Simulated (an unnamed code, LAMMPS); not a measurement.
# Site preference of Al in place of Hf in amorphous 88HfO2-12Y2O3 (mol %) (81 atoms)

Aim: make Al in place of Hf at several sites of amorphous 88HfO2-12Y2O3 (mol %) (81 atoms), relax each, and compare their energies.

Calculated with the unnamed code; Kohn-Sham DFT, PBE, PAW (set soft_2), plane waves.

### 1. Set-up

The cell holds 81 atoms: 22 Hf, 6 Y and 53 O. Its edges and angles: a = 10.474 Å, b = 10.474 Å, c = 10.474 Å, α = 90.0°, β = 90.0°, γ = 90.0°. 81 atoms (22 Zr, 6 Er, 53 O) placed at random at 5.58 g/cm³, melted at 5000 K for 10 ps at fixed volume with the Morse and Coulomb pair potential with partial charges (Pedone, Malavasi, Menziani, Cormack and Segre, J. Phys. Chem. B 110, 11780 (2006)). Quenched from 5000 K to 300 K at 50 K/ps and fixed volume, held 5 ps, then minimised at fixed cell. Then Zr was replaced by Hf, Er was replaced by Y (the potential has no terms for the new elements, so the cell is a start for a DFT relaxation).

Coordinates:

```xyz
81
Lattice="10.4744 0.0000 0.0000 0.0000 10.4744 0.0000 0.0000 0.0000 10.4744" Properties=species:S:1:pos:R:3 pbc="T T T"
Hf    2.7314    8.3689    6.1746
Hf    6.3546    3.2598    4.2832
Hf    7.8642    5.9458    2.7896
Hf    3.0520    5.3878    5.0899
Hf    0.0296    3.5155    3.4193
Hf    1.8834   10.2319    2.6615
Hf    3.1190    2.0841    4.4132
Hf    0.9677    3.0798    6.7899
Hf    8.5748    4.7045    6.7405
Hf    6.5204    2.7177    8.3244
Hf    0.1072    9.6395   10.2841
Hf    7.8428    2.9939    1.2517
Hf    6.5287    7.0987    5.7485
Hf    7.1661    5.9079    9.4546
Hf    1.3482    2.8175    0.4246
Hf    4.9471    1.3308    1.0403
Hf    3.1060    0.8575    8.2078
Hf   10.1659    7.5126    4.4706
Hf    8.8951   10.2950    6.8251
Hf    5.9443   10.3309    5.9492
Hf    7.7319    9.8480    2.9051
Hf    0.5943    6.3512    8.8172
Y     4.4304    4.8825    1.7309
Y     3.4910    4.2855    9.0568
Y     4.5613    8.1953    2.8153
Y     3.5866    8.2945    9.8114
Y     1.5205    6.3166    1.6068
Y     7.0992    9.7149    9.8546
O     4.1001    9.8088    6.9703
O     8.3214    7.9016    3.3767
O     6.8606    5.8707    7.3724
O     5.8032    3.1127    2.1021
O     0.0699    4.8852    7.4608
O     8.7895    9.6318    1.0313
O     2.2566    7.3811    7.9833
O     6.5612    5.4497    4.4310
O     1.7422    3.7425    4.7999
O     5.9588    6.5828    2.1214
O     8.7058    6.4578    5.5643
O     0.5592    8.6700    2.9656
O     1.2323    4.7964   10.0556
O     1.0935    0.6863    0.8856
O     2.9136    9.4155    4.3593
O     1.5520    6.8808    5.2424
O     3.4724    6.1385    0.1513
O     7.1471    8.8003    6.7975
O     6.9774    0.8039    7.5537
O     7.7984    5.0843    0.8528
O     6.0804    7.7303    9.6839
O     1.7632    2.4240    8.8313
O    10.0805    5.7940    3.0870
O     4.5342    2.3440    8.0842
O     6.7252    1.8188   10.3195
O     2.4422    1.5722    6.3106
O     8.1553    3.8788    3.1935
O     3.5584    1.0971    2.5972
O     4.2893    3.8594    4.2776
O     4.3258    6.9590    5.8001
O     7.7275    1.3781    2.5301
O     8.1512    3.9280    8.6803
O     1.7799    9.9205    8.9657
O     5.9046    8.7779    4.4787
O     0.7580    7.6695   10.4497
O     6.9877    3.3287    6.2876
O     7.8706    0.0528    4.9517
O     9.7456    3.6245    5.3684
O     1.1543    1.5279    3.5944
O     9.0455    6.6661    9.0247
O     9.9220    2.9631    1.3414
O     5.9425    9.9751    1.7184
O     9.1326    9.8724    8.8473
O    10.2801    8.9889    5.9414
O     2.7688    4.5284    6.9968
O     2.9947    8.9038    1.4469
O     5.2093    1.4846    4.8710
O     3.5244    2.8492    0.4283
O    10.0637    1.5150    7.0577
O     3.2570    6.2617    3.1380
O     1.6925    4.0343    2.1419
O     4.3821    0.1467    9.8298
O     5.6797    4.4055    9.5016
```

Limits known from the start: The quench rate of 50 K/ps far exceeds what a furnace or splat quench reaches, so expect more defects and frozen-in strain than in a real sample. The starting topology of bonds comes from the classical model, and needn't be the one that DFT or experiment would give. The Brillouin zone is sampled at Γ only, in a cell whose shortest periodic width is 10 Å. Spin–orbit coupling is left out, which matters for the levels of the heavy elements.

### 2. Single point at the start

A single point comes first, to see the forces before anything moves.

input.yaml

```yaml
crystal:
  lattice:
    - [10.4744, 0.0, 0.0]
    - [0.0, 10.4744, 0.0]
    - [0.0, 0.0, 10.4744]
  atoms:
    - { symbol: Hf, position: [0.26077, 0.79899, 0.58949] }
    - { symbol: Hf, position: [0.60668, 0.31122, 0.40892] }
    - { symbol: Hf, position: [0.7508, 0.56765, 0.26633] }
    - { symbol: Hf, position: [0.29138, 0.51438, 0.48594] }
    - { symbol: Hf, position: [0.00283, 0.33563, 0.32644] }
    - { symbol: Hf, position: [0.17981, 0.97685, 0.2541] }
    - { symbol: Hf, position: [0.29777, 0.19897, 0.42133] }
    - { symbol: Hf, position: [0.09239, 0.29403, 0.64824] }
    - { symbol: Hf, position: [0.81864, 0.44914, 0.64352] }
    - { symbol: Hf, position: [0.62251, 0.25946, 0.79474] }
    - { symbol: Hf, position: [0.01023, 0.92029, 0.98183] }
    - { symbol: Hf, position: [0.74876, 0.28583, 0.1195] }
    - { symbol: Hf, position: [0.6233, 0.67772, 0.54881] }
    - { symbol: Hf, position: [0.68415, 0.56403, 0.90264] }
    - { symbol: Hf, position: [0.12871, 0.26899, 0.04054] }
    - { symbol: Hf, position: [0.4723, 0.12705, 0.09932] }
    - { symbol: Hf, position: [0.29653, 0.08187, 0.78361] }
    - { symbol: Hf, position: [0.97055, 0.71723, 0.42681] }
    - { symbol: Hf, position: [0.84922, 0.98287, 0.6516] }
    - { symbol: Hf, position: [0.56751, 0.9863, 0.56798] }
    - { symbol: Hf, position: [0.73817, 0.9402, 0.27735] }
    - { symbol: Hf, position: [0.05674, 0.60635, 0.84179] }
    - { symbol: "Y", position: [0.42297, 0.46614, 0.16525] }
    - { symbol: "Y", position: [0.33329, 0.40914, 0.86466] }
    - { symbol: "Y", position: [0.43547, 0.78241, 0.26878] }
    - { symbol: "Y", position: [0.34242, 0.79188, 0.9367] }
    - { symbol: "Y", position: [0.14516, 0.60305, 0.1534] }
    - { symbol: "Y", position: [0.67777, 0.92749, 0.94083] }
    - { symbol: O, position: [0.39144, 0.93645, 0.66546] }
    - { symbol: O, position: [0.79445, 0.75437, 0.32238] }
    - { symbol: O, position: [0.65499, 0.56048, 0.70385] }
    - { symbol: O, position: [0.55404, 0.29717, 0.20069] }
    - { symbol: O, position: [0.00667, 0.46639, 0.71229] }
    - { symbol: O, position: [0.83914, 0.91956, 0.09846] }
    - { symbol: O, position: [0.21544, 0.70468, 0.76217] }
    - { symbol: O, position: [0.6264, 0.52029, 0.42303] }
    - { symbol: O, position: [0.16633, 0.3573, 0.45825] }
    - { symbol: O, position: [0.56889, 0.62847, 0.20253] }
    - { symbol: O, position: [0.83115, 0.61653, 0.53123] }
    - { symbol: O, position: [0.05339, 0.82773, 0.28313] }
    - { symbol: O, position: [0.11765, 0.45792, 0.96002] }
    - { symbol: O, position: [0.1044, 0.06552, 0.08455] }
    - { symbol: O, position: [0.27816, 0.89891, 0.41619] }
    - { symbol: O, position: [0.14817, 0.65692, 0.5005] }
    - { symbol: O, position: [0.33151, 0.58605, 0.01444] }
    - { symbol: O, position: [0.68234, 0.84017, 0.64896] }
    - { symbol: O, position: [0.66614, 0.07675, 0.72116] }
    - { symbol: O, position: [0.74452, 0.4854, 0.08142] }
    - { symbol: O, position: [0.5805, 0.73802, 0.92453] }
    - { symbol: O, position: [0.16833, 0.23142, 0.84313] }
    - { symbol: O, position: [0.96239, 0.55316, 0.29472] }
    - { symbol: O, position: [0.43288, 0.22378, 0.77181] }
    - { symbol: O, position: [0.64206, 0.17364, 0.98521] }
    - { symbol: O, position: [0.23316, 0.1501, 0.60248] }
    - { symbol: O, position: [0.77859, 0.37031, 0.30489] }
    - { symbol: O, position: [0.33972, 0.10474, 0.24796] }
    - { symbol: O, position: [0.4095, 0.36846, 0.40839] }
    - { symbol: O, position: [0.41299, 0.66438, 0.55374] }
    - { symbol: O, position: [0.73775, 0.13157, 0.24155] }
    - { symbol: O, position: [0.7782, 0.37501, 0.82872] }
    - { symbol: O, position: [0.16993, 0.94712, 0.85596] }
    - { symbol: O, position: [0.56372, 0.83803, 0.42759] }
    - { symbol: O, position: [0.07237, 0.73221, 0.99764] }
    - { symbol: O, position: [0.66712, 0.31779, 0.60028] }
    - { symbol: O, position: [0.75141, 0.00504, 0.47274] }
    - { symbol: O, position: [0.93042, 0.34603, 0.51253] }
    - { symbol: O, position: [0.1102, 0.14587, 0.34316] }
    - { symbol: O, position: [0.86358, 0.63642, 0.8616] }
    - { symbol: O, position: [0.94726, 0.28289, 0.12806] }
    - { symbol: O, position: [0.56734, 0.95233, 0.16406] }
    - { symbol: O, position: [0.8719, 0.94253, 0.84466] }
    - { symbol: O, position: [0.98145, 0.85818, 0.56723] }
    - { symbol: O, position: [0.26434, 0.43233, 0.66799] }
    - { symbol: O, position: [0.28591, 0.85005, 0.13814] }
    - { symbol: O, position: [0.49734, 0.14174, 0.46504] }
    - { symbol: O, position: [0.33648, 0.27202, 0.04089] }
    - { symbol: O, position: [0.96079, 0.14464, 0.6738] }
    - { symbol: O, position: [0.31095, 0.59781, 0.29959] }
    - { symbol: O, position: [0.16158, 0.38516, 0.20449] }
    - { symbol: O, position: [0.41836, 0.01401, 0.93846] }
    - { symbol: O, position: [0.54225, 0.4206, 0.90713] }
kpoints:
  mp_grid: { grid: [1, 1, 1] }
hamiltonian:
  xc: pbe
scf:
  occupations: { method: fermi_dirac, width: 0.025 }
output:
  forces: true
```

Started as:

```bash
$ dft run input.yaml --threads 4 --pin off --max-ram 8192MiB --backend cpu --events-out ev --progress --plain --runs-dir out
```

Numbers of over 12 decimals in the logs are rounded to 6 here.

Output:

```text
[...]
Pseudopotentials: kind: paw
Pseudopotential: Hf, paw, valence charge 26, recommended cutoff 420 eV (normal), Hf.paw
Pseudopotential: Y, paw, valence charge 11, recommended cutoff 420 eV (normal), Y.paw
Pseudopotential: O, paw, valence charge 6, recommended cutoff 420 eV (normal), O.paw
[... 5 lines on functional and potentials left out ...]
Crystal: 81 atoms, lattice volume = 1149.178 Å³
Basis set: ecut = 420 eV, 22575 PW (Γ), exchange–correlation on 144×144×144 points (8 copies of the dense FFT grid, shifted against one another)
Bands: 559, of which v1, the nominal top of the filled ones, is band 478 counted from 1 (477 counted from 0)
Symmetry: 1 space group operations
Space group: P1 (ITA 1), of the structure as read, at distance tolerance 1.0e-4 Å
k-points: 1
[... 7 lines on functional and potentials left out ...]
Initial density: superposition of atomic densities (neutral atoms: chi_scale 0, normalization atom), corrected by the library's trained network
Initial wavefunctions: pseudopotential atomic-orbital guess
[...]
SCF iter   1: F=—  HF=-399171.055048 eV  |F-HF|=—  |Δ(HF+E_count)|=         —  Δρ=3.60e-3  dr2=1.51e-1  ethr=1.77e-3  ⟨swp⟩=5.0  Hψ=1767  notcnv=0  defer=49
preconditioner: auto → Resta (q_TF=auto, 2.646 Å⁻¹)  ε∞=4.8  [insulator: Δε(μ)=3.304 eV  Ē_g=16.835 eV  σ=0.025 eV  W_gap=1.00  n_scr=364 (ndim 8)  ℏωp=32.9 eV  f_vac=0.118  D(μ)=0.00/eV (n_scr^D=0)  ε∞_Penn≈4.8]
SCF iter   2: F=—  HF=-399171.046339 eV  |F-HF|=—  |Δ(HF+E_count)|=   8.71e-3  Δρ=1.84e-3  dr2=3.08e-2  ethr=1.58e-5  ⟨swp⟩=2.0  Hψ=1013  notcnv=0  defer=77
SCF iter   3: F=—  HF=-399171.048244 eV  |F-HF|=—  |Δ(HF+E_count)|=   1.90e-3  Δρ=8.14e-4  dr2=9.96e-3  ethr=3.22e-6  ⟨swp⟩=2.0  Hψ=823  notcnv=0  defer=72
automatic band count: iteration 3 solves 554 bands in place of 559: the levels show a gap, and the empty bands left out lie too high to hold charge; the band table lists the bands solved (type scf.n_extra_bands for more)
SCF iter   4: F=—  HF=-399171.049343 eV  |F-HF|=—  |Δ(HF+E_count)|=   1.10e-3  Δρ=2.27e-4  dr2=8.59e-4  ethr=1.04e-6  ⟨swp⟩=2.0  Hψ=805  notcnv=0  defer=72
SCF iter   5: F=—  HF=-399171.049700 eV  |F-HF|=—  |Δ(HF+E_count)|=   3.57e-4  Δρ=1.48e-4  dr2=2.92e-4  ethr=8.98e-8  ⟨swp⟩=2.0  Hψ=959  notcnv=0  defer=72
[...]
SCF iter  10: F=—  HF=-399171.051852 eV  |F-HF|=—  |Δ(HF+E_count)|=   3.61e-7  Δρ=4.63e-6  dr2=2.39e-7  ethr=1.05e-11  ⟨swp⟩=5.0  Hψ=1876  notcnv=0
SCF iter  11: F=-399171.051852 eV  HF=-399171.051852 eV  |F-HF|=7.63e-9  |Δ(HF+E_count)|=   2.93e-8  Δρ=1.56e-6  dr2=3.12e-8  ethr=1.05e-11  ⟨swp⟩=2.0  Hψ=1983  notcnv=0
SCF 1 converged in 11 iterations: F = -399171.051852 eV  dr2 = 3.12e-8
[...]
SCF converged after 11 iterations
Free energy (F): -399171.051852 eV
Harris-Foulkes:  -399171.051852 eV  (|F-HF|=7.63e-9)
Internal energy: -399171.051852 eV  (E = F + TS)
E sigma→0 (E₀):  -399171.051852 eV
Fermi energy:    12.387700 eV
--- Per-component energies (eV) ---
[...]
Σ components = -399171.051852   (vs F -399171.051852, Δ=0.00e0)
--- Forces (eV/Å), atoms counted from 1 ---
  atom   1  Hf     0.23453455    -0.08065070    -0.60174382
  atom   2  Hf    -0.02529695     0.03405227     0.88597293
  atom   3  Hf    -1.28024514     0.01077090    -0.11932605
  atom   4  Hf    -0.24540852    -0.07303872     1.00532125
[...]
atom  81  O     -0.26686762     0.22467418    -0.05991787
  max |Σ_I F_I| component: 8.65e-5 eV/Å
```

Wall time 26 s (4 threads of Arm Neoverse V2, shared host); peak memory 1.9 GiB.

Reading the cycles: dr2 is the Hartree energy of the density residual (eV), the measure of convergence; HF is the Harris–Foulkes estimate of the energy, which meets the free energy F at convergence.

The r.m.s. force at the start is 0.44 eV/Å.

### 3. Relaxation

The atoms are relaxed in the fixed cell, aiming at the force tolerance of the input.

input.yaml

```yaml
crystal:
  lattice:
    - [10.4744, 0.0, 0.0]
    - [0.0, 10.4744, 0.0]
    - [0.0, 0.0, 10.4744]
  atoms:
    [... the 81 atom lines of step 2 ...]
kpoints:
  mp_grid: { grid: [1, 1, 1] }
hamiltonian:
  xc: pbe
scf:
  occupations: { method: fermi_dirac, width: 0.025 }
output:
  forces: true
relax:
  f_tol: 0.05
  max_steps: 150
```

Output:

```text
[...]
Crystal: 81 atoms, lattice volume = 1149.178 Å³
Basis set: ecut = 420 eV, 22575 PW (Γ), exchange–correlation on 144×144×144 points (8 copies of the dense FFT grid, shifted against one another)
Bands: 574, of which v1, the nominal top of the filled ones, is band 478 counted from 1 (477 counted from 0)
Symmetry: 1 space group operations
[...]
k-points: 1
[...]
SCF iter   1: F=—  HF=-399171.053949 eV  |F-HF|=—  |Δ(HF+E_count)|=         —  Δρ=3.61e-3  dr2=1.51e-1  ethr=1.77e-3  ⟨swp⟩=4.0  Hψ=1788  notcnv=0  defer=58
[...]
SCF iter   5: F=—  HF=-399171.051741 eV  |F-HF|=—  |Δ(HF+E_count)|=   3.52e-4  Δρ=1.48e-4  dr2=2.88e-4  ethr=8.78e-8  ⟨swp⟩=2.0  Hψ=959  notcnv=0  defer=92
SCF iter   6: F=-399171.051836 eV  HF=-399171.051801 eV  |F-HF|=3.55e-5  |Δ(HF+E_count)|=   5.97e-5  Δρ=4.77e-5  dr2=3.74e-5  ethr=6.54e-9  ⟨swp⟩=3.0  Hψ=2395  notcnv=0
SCF 1 converged in 6 iterations: F = -399171.051836 eV  dr2 = 3.74e-5
[...]
relax step   1: F+E_penalty+E_count = -399171.05183625 eV  Δ(F+E_penalty+E_count) = +0.000e0 eV  max|allowed force component| = 2.431e0 eV/Å  Δτ_max = 0.0000 Å  (6 SCF iters, dr2 threshold 6.25e-5 eV, accepted)
[...]
relax step   2: F+E_penalty+E_count = -399171.96657722 eV  Δ(F+E_penalty+E_count) = -9.147e-1 eV  max|allowed force component| = 1.278e0 eV/Å  Δτ_max = 0.1923 Å  (7 SCF iters, dr2 threshold 1.00e-4 eV, accepted)
[...]
relax step   3: F+E_penalty+E_count = -399172.60282209 eV  Δ(F+E_penalty+E_count) = -6.362e-1 eV  max|allowed force component| = 6.598e-1 eV/Å  Δτ_max = 0.1022 Å  (6 SCF iters, dr2 threshold 1.00e-4 eV, accepted)
relax step   4: F+E_penalty+E_count = -399173.04579474 eV  Δ(F+E_penalty+E_count) = -4.430e-1 eV  max|allowed force component| = 3.540e-1 eV/Å  Δτ_max = 0.2000 Å  (7 SCF iters, dr2 threshold 1.00e-4 eV, accepted)
relax step   5: F+E_penalty+E_count = -399173.22723539 eV  Δ(F+E_penalty+E_count) = -1.814e-1 eV  max|allowed force component| = 2.422e-1 eV/Å  Δτ_max = 0.2000 Å  (7 SCF iters, dr2 threshold 3.34e-5 eV, accepted)
relax step   6: F+E_penalty+E_count = -399173.30254762 eV  Δ(F+E_penalty+E_count) = -7.531e-2 eV  max|allowed force component| = 1.704e-1 eV/Å  Δτ_max = 0.2000 Å  (7 SCF iters, dr2 threshold 1.69e-5 eV, accepted)
relax step   7: F+E_penalty+E_count = -399173.32592852 eV  Δ(F+E_penalty+E_count) = -2.338e-2 eV  max|allowed force component| = 2.241e-1 eV/Å  Δτ_max = 0.2000 Å  (7 SCF iters, dr2 threshold 1.36e-5 eV, accepted)
relax step   8: F+E_penalty+E_count = -399173.34553460 eV  Δ(F+E_penalty+E_count) = -1.961e-2 eV  max|allowed force component| = 1.303e-1 eV/Å  Δτ_max = 0.0345 Å  (5 SCF iters, dr2 threshold 2.49e-5 eV, accepted)
relax step   9: F+E_penalty+E_count = -399173.40755472 eV  Δ(F+E_penalty+E_count) = -6.202e-2 eV  max|allowed force component| = 1.731e-1 eV/Å  Δτ_max = 0.2000 Å  (8 SCF iters, dr2 threshold 5.74e-6 eV, accepted)
relax step  10: F+E_penalty+E_count = -399173.37512635 eV  Δ(F+E_penalty+E_count) = +3.243e-2 eV  max|allowed force component| = 9.429e-1 eV/Å  Δτ_max = 0.1982 Å  (8 SCF iters, dr2 threshold 1.01e-5 eV, rejected (line search))
relax step  11: F+E_penalty+E_count = -399173.47641547 eV  Δ(F+E_penalty+E_count) = -6.886e-2 eV  max|allowed force component| = 7.615e-2 eV/Å  Δτ_max = 0.0991 Å  (10 SCF iters, accepted)
relax step  12: F+E_penalty+E_count = -399173.49811520 eV  Δ(F+E_penalty+E_count) = -2.170e-2 eV  max|allowed force component| = 5.017e-2 eV/Å  Δτ_max = 0.1000 Å  (9 SCF iters, accepted)
relax step  13: F+E_penalty+E_count = -399173.49424448 eV  Δ(F+E_penalty+E_count) = +3.871e-3 eV  max|allowed force component| = 1.203e-1 eV/Å  Δτ_max = 0.0723 Å  (9 SCF iters, rejected (line search))
relax step  14: F+E_penalty+E_count = -399173.49724554 eV  Δ(F+E_penalty+E_count) = +8.697e-4 eV  max|allowed force component| = 9.943e-2 eV/Å  Δτ_max = 0.0339 Å  (9 SCF iters, rejected (line search))
[...]
relax step  15: F+E_penalty+E_count = -399173.50098165 eV  Δ(F+E_penalty+E_count) = -2.866e-3 eV  max|allowed force component| = 1.862e-2 eV/Å  Δτ_max = 0.0170 Å  (8 SCF iters, accepted)
SCF converged after 8 iterations
Free energy (F): -399173.500982 eV
[...]
Internal energy: -399173.500982 eV  (E = F + TS)
E sigma→0 (E₀):  -399173.500982 eV
Fermi energy:    12.170151 eV
[...]
Σ components = -399173.500982   (vs F -399173.500982, Δ=0.00e0)
--- Forces (eV/Å), atoms counted from 1 ---
  atom   1  Hf    -0.00445982    -0.00021714    -0.00368738
  atom   2  Hf     0.00677621     0.00246958    -0.00192292
  atom   3  Hf     0.01058455    -0.00610008     0.00719002
  atom   4  Hf    -0.00463590     0.01667740     0.00868154
[...]
atom  81  O     -0.00160604    -0.00026383     0.00458174
  max |Σ_I F_I| component: 1.18e-4 eV/Å
--- Relaxed structure (15 steps of the walk, 12 accepted, 0 SCFs on fresh bases) ---
  F+E_penalty+E_count = -399173.50098165 eV   max|allowed force component| = 1.862e-2 eV/Å
  atoms:
    - { symbol: Hf, position: [0.243103, 0.802525, 0.589129] }
    - { symbol: Hf, position: [0.601945, 0.316047, 0.420758] }
    - { symbol: Hf, position: [0.729535, 0.566531, 0.266423] }
    - { symbol: Hf, position: [0.295344, 0.517609, 0.483418] }
[...]
- { symbol: O, position: [0.536400, 0.426520, 0.913576] }
```

Wall time 4.7 min (4 threads); peak memory 1.9 GiB; 18 min of CPU time.

The relaxation converged after 15 steps, 2.45 eV below its start, with a largest force component of 0.019 eV/Å.

[end of part 1 of 4]

[Logs are printed without paths, hosts, clocks, repeated set-up lines and the standing remarks that a program may print on its own settings, such as how far it seeks lower states.]

[Hosts, paths, dates, database ids (printed as entryN), source tags and the programs' standing remarks are cut or masked in the printed files.]
